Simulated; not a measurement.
```
TiGa (P4/mmm): coupling and resistivity against added charge
1.0
     2.77282    0.00000    0.00000
     0.00000    2.77282    0.00000
     0.00000    0.00000    3.92761
Ti Ga
1 1
Direct
  0.50000 0.50000 0.50000
  0.00000 0.00000 0.00000
# method: DFT PBEsol, scalar-relativistic, plane waves, PAW; PAW set soft_1
# program: unnamed code
# settings of one run: cutoff 420 eV, 9×9×6 k-mesh, Methfessel-Paxton occupations, smearing width 0.2 eV, 12×12×8 scattering mesh, 3×3×2 q-mesh, PAW set soft 1
# cost: 10 runs, 14 min in all on 4 threads of Arm Neoverse V2, shared host (the runs of this entry)
# notes: At 800 K the mean free path from ρℓ/ρ falls to about 1.4 nm in the direction where it is shortest, a few atomic spacings, where real metals begin to saturate below the Boltzmann values. By the run’s own test, which takes the component that moves most, the resistivity at 300 K moves by 9 % between its two finest scattering meshes, so it is not converged. In the run quoted no mode is imaginary at the wavevectors of the 3×3×2 mesh; wavevectors off that mesh are interpolated. Only scattering by harmonic phonons counts; impurities, grain boundaries and thermal expansion are left out.
# run: PBEsol, q 3×3×2, k 9×9×6, scattering 12×12×8
# coupling constant λ: 0.338
# log mean phonon energy ħω_log: 19.7 meV
# states at the Fermi level: 0.658 states/eV/spin/cell
# resistivity at 300 K: 12.4, 12.4, 38.2 μΩ cm (xx, yy, zz)
# Drude plasma energy: 5.21, 5.21, 3.89 eV (xx, yy, zz)
# resistivity times mean free path: 8.69, 8.69, 14.3 × 10⁻¹⁶ Ω m² (xx, yy, zz)
# change between its two finest scattering meshes: λ 16 %, resistivity at 300 K 9 %
# time of that run: 2 min
# -0.4 electrons a cell: N(E_F), λ, ρ(300 K): 0.914 states/eV a spin, 0.370, 28.4 μΩ cm
# -0.2 electrons a cell: N(E_F), λ, ρ(300 K): 0.807 states/eV a spin, 0.364, 26.0 μΩ cm
# -0.1 electrons a cell: N(E_F), λ, ρ(300 K): 0.718 states/eV a spin, 0.339, 23.1 μΩ cm
# +0 electrons a cell: N(E_F), λ, ρ(300 K): 0.658 states/eV a spin, 0.338, 21 μΩ cm
# +0.1 electrons a cell: N(E_F), λ, ρ(300 K): 0.634 states/eV a spin, 0.357, 18.8 μΩ cm
# +0.2 electrons a cell: N(E_F), λ, ρ(300 K): 0.619 states/eV a spin, 0.356, 17.4 μΩ cm
# +0.4 electrons a cell: N(E_F), λ, ρ(300 K): 0.567 states/eV a spin, 0.341, 14.6 μΩ cm
```

[Logs are printed without paths, hosts, clocks, repeated set-up lines and the standing remarks that a program may print on its own settings, such as how far it seeks lower states.]

[Hosts, paths, dates, database ids (printed as entryN), source tags and the programs' standing remarks are cut or masked in the printed files.]
